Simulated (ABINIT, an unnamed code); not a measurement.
# LiF (Griceite): Bethe-Salpeter spectra with ABINIT, part 2 of 2

Aim: the absorption spectrum of LiF (Griceite) with electron-hole interaction, and what each part of the kernel does.

ABINIT 10.8.3.22 (patched build) and the unnamed code; LDA and many-body steps on it, plane waves. Known limits of the many-body steps: not at the basis limit; bindings not settled in the k mesh.

So far. Step 9 (Dielectric constant by perturbation theory): The field response gives a mean ε∞ of 2.09, which the model screening below takes as its input. Step 11 (Empty states on the mesh, 8×8×8 mesh, 19 bands): On this mesh the gap is 8.900 eV.

## Step 13: Empty states on the mesh, 10×10×10 mesh, 19 bands

This step: DFT, LDA, plane waves, norm-conserving pseudopotentials.

The input, run.abi:

```
acell 3*1.0 Angstrom
rprim 
  -0.000000000000 2.014000000000 2.014000000000
  2.014000000000 -0.000000000000 2.014000000000
  2.014000000000 2.014000000000 -0.000000000000
ntypat 2
znucl 3 9
natom 2
typat 1 2
xred 
  0.000000000000 0.000000000000 0.000000000000
  0.500000000000 0.500000000000 0.500000000000
pp_dirpath "pseudos"
pseudos "Li.upf, F.upf"
ecut 36
ngkpt 10 10 10
nshiftk 1
shiftk 0.11 0.21 0.31
kptopt 3
chksymbreak 0
iscf -2
irdden 1
istwfk *1
nband 19
nbdbuf 4
tolwfr 1e-09
nstep 60
prtvol 0
indata_prefix "in"
outdata_prefix "out"
tmpdata_prefix "tmp"
```

Launch:

```bash
$ abinit run.abi > log
```

This step gave:

```yaml
gap: 8.887 eV
k_of_the_valence_top: 0.011, 0.021, 0.031
k_of_the_conduction_bottom: 0.011, 0.021, 0.031
least_direct_gap: 8.887 eV
k_points_computed: 1000
lowest_point_of_the_top_converged_band_above_the_valence_top: 31.31 eV
```

On this mesh the gap is 8.887 eV.

## Step 14: Denser, shifted k mesh (10×10×10)

This step: Bethe-Salpeter equation on LDA with a scissors shift, plane waves, norm-conserving pseudopotentials.

run.abi, as its differences from that of step 13:

```diff
@@ -20,10 +20,23 @@
 chksymbreak 0
-iscf -2
+istwfk *1
+occopt 1
+irdwfk 1
+optdriver 99
+bs_calctype 1
+mbpt_sciss 4.717 eV
+bs_loband 3
+nband 7
+bs_exchange_term 1
+bs_coulomb_term 21
+bs_coupling 0
+bs_algorithm 2
+bs_freq_mesh 0 20 0.1 eV
+zcut 0.15 eV
+ecuteps 3
+ecutwfn 18
+inclvkb 2
+mdf_epsinf 2.09
 irdden 1
-istwfk *1
-nband 19
-nbdbuf 4
-tolwfr 1e-09
-nstep 60
-prtvol 0
+bs_haydock_niter 300
+bs_haydock_tol -0.02 0
 indata_prefix "in"
```

Launch:

```bash
$ abinit run.abi > log
```

This step gave:

| Item | Value |
| --- | --- |
| direct gap of the transition levels | 13.60 eV |
| transitions in the window | 6000 |
| Coulomb term of one mesh cell | 0.7706 eV |

The ε₂ has structure finer than the step of the table below, so its rows give means over 1 eV, whole bins alone (the curve runs from 0 to 20 eV). Peaks (eV: height): BSE 11.4: 12.5; no electron-hole interaction 15.8: 2.84; Kohn-Sham, no shift 11.1: 2.83, 16.7: 2.66.

Mean over the three Cartesian directions of q; broadening 0.15 eV; transition window only. Limits: finite bands, cutoff and mesh; exciton not shown settled in the k mesh. The ε₂ by photon energy; means over each step:

```csv
photon energy (eV),BSE,no electron-hole interaction,"Kohn-Sham, no shift"
1,0.00116,4.7e-4,0.00135
2,0.00244,0.001,0.00281
3,0.00392,0.00156,0.00458
4,0.00577,0.0022,0.00688
5,0.00833,0.00294,0.0102
6,0.0121,0.00388,0.0155
7,0.0184,0.00505,0.0257
8,0.0304,0.00665,0.0546
9,0.0593,0.00896,0.379
10,0.175,0.0125,1.19
11,3.64,0.0186,2.51
12,1.82,0.0314,2.00
13,1.39,0.0809,1.41
14,0.997,0.587,0.915
15,0.860,1.58,0.628
16,0.871,2.49,1.16
17,0.668,1.82,1.84
18,0.807,1.28,0.720
19,1.10,0.812,0.365
```

## Step 15: Window without empty bands

run.abi, as its differences from that of step 14:

```diff
@@ -15,6 +15,6 @@
 ecut 36
-ngkpt 10 10 10
+ngkpt 6 6 6
 nshiftk 1
-shiftk 0.11 0.21 0.31
-kptopt 3
+shiftk 0 0 0
+kptopt 1
 chksymbreak 0
@@ -26,17 +26,14 @@
 mbpt_sciss 4.717 eV
-bs_loband 3
-nband 7
+bs_loband 4
+nband 5
 bs_exchange_term 1
-bs_coulomb_term 21
+bs_coulomb_term 11
 bs_coupling 0
-bs_algorithm 2
-bs_freq_mesh 0 20 0.1 eV
+bs_algorithm 1
+bs_freq_mesh 0 17 0.1 eV
 zcut 0.15 eV
-ecuteps 3
+ecuteps 4
 ecutwfn 18
 inclvkb 2
-mdf_epsinf 2.09
-irdden 1
-bs_haydock_niter 300
-bs_haydock_tol -0.02 0
+irdscr 1
 indata_prefix "in"
```

Launch:

```bash
$ abinit run.abi > log
```

The run stopped with an error.

The program's words: BSp%nbnds cannot be smaller than homo while BSp%nbnds = 5 and Dtset%nelect =    10.00

The fault put into this input: window without empty bands.

## Step 16: The runs together

```csv
run,mesh,transitions,broadening (eV),direct gap (eV),lowest state (eV),binding (eV),mesh cell's term (eV),tallest peak (eV),height
excitons,6×6×6,1296,0.15,13.581,11.416,2.165,1.334,11.40,9.23
triplet (no exchange term),6×6×6,1296,0.15,13.581,11.246,2.335,1.334,-,-
beyond Tamm-Dancoff,6×6×6,864,0.15,13.581,11.740,1.841,1.334,11.80,5.83
RPA with local fields (no direct term),6×6×6,1296,0.15,13.581,-,-,-,16.40,4.33
model screening,6×6×6,1296,0.15,13.581,-,-,1.284,11.50,8.82
"denser, shifted k mesh (8×8×8)",8×8×8,3072,0.15,13.617,-,-,0.963,11.40,12.4
"denser, shifted k mesh (10×10×10)",10×10×10,6000,0.15,13.604,-,-,0.771,11.40,12.5
```

## Step 17: Results

```yaml
excitons: lowest state 11.416 eV (not settled in the k mesh)
triplet_no_exchange_term: lowest state 11.246 eV (not settled in the k mesh)
beyond_tamm_dancoff: lowest state 11.740 eV (not settled in the k mesh)
rpa_with_local_fields_no_direct_term: tallest peak 16.4 eV
model_screening: tallest peak 11.5 eV
denser_shifted_k_mesh_8x8x8: tallest peak 11.4 eV
denser_shifted_k_mesh_10x10x10: tallest peak 11.4 eV
```

What this shows: On the 6×6×6 mesh the lowest exciton lies at 11.416 eV, 2.165 eV below the direct gap; one cell of the mesh carries a screened Coulomb term of 1.33 eV, so this binding is not shown settled. Triplet (no exchange term), against «excitons (6×6×6)»: the lowest state moves by −0.170 eV (keys changed: bs_exchange_term and bs_freq_mesh). Triplets are dark. Beyond Tamm-Dancoff, against «excitons (6×6×6)»: the lowest state moves by +0.324 eV (keys changed: bs_loband, bs_coupling and bs_freq_mesh). RPA with local fields (no direct term), against «excitons (6×6×6)»: the tallest peak goes from 11.40 eV to 16.40 eV (keys changed: bs_coulomb_term, bs_algorithm, bs_haydock_niter and bs_haydock_tol). Model screening, against «excitons (6×6×6)»: the tallest peak goes from 11.40 eV to 11.50 eV (keys changed: bs_coulomb_term, bs_algorithm, irdscr, mdf_epsinf, irdden, bs_haydock_niter and bs_haydock_tol). Denser, shifted k mesh (8×8×8), against «model screening (6×6×6)»: the tallest peak goes from 11.50 eV to 11.40 eV (keys changed: ngkpt, shiftk, kptopt and ecuteps). Denser, shifted k mesh (10×10×10), against «denser, shifted k mesh (8×8×8)»: the tallest peak stays (keys changed: ngkpt). For «beyond Tamm-Dancoff» the program prints the energy to 0.01 eV alone, so further digits and smaller shifts mean nothing. A rigid shift treats all transitions alike. In the G0W0 table the openings from the upper filled bands to the empty bands at the same k run from +4.72 to +5.97 eV (median +5.97), where the shift is +4.72 eV, so peaks stand off by such differences. Lines within a few meV of each other can be one level split by numerical noise, or distinct levels. Screening is static and electronic alone, and only transitions inside the band window count.

[Paths, hosts, dates, memory and timing lines, banners, echoed tables and standing remarks are left out of the program output.]

[Logs are printed without paths, hosts, clocks, repeated set-up lines and the standing remarks that a program may print on its own settings, such as how far it seeks lower states.]

[Runs of the session that timed out or met a known fault of the program may be left out.]

[Hosts, paths, dates, database ids (printed as entryN), source tags and the programs' standing remarks are cut or masked in the printed files.]

[G0W0 gaps are taken among the corrected bands and points alone; a level outside them can change the order at an edge.]

[Where the unnamed code stands beside ABINIT at settings called matched, ABINIT's density can come from a denser mesh and the files from another edition; pairs whose starting gaps differed by over 0.03 eV were left out, so agreement reads better than it is.]
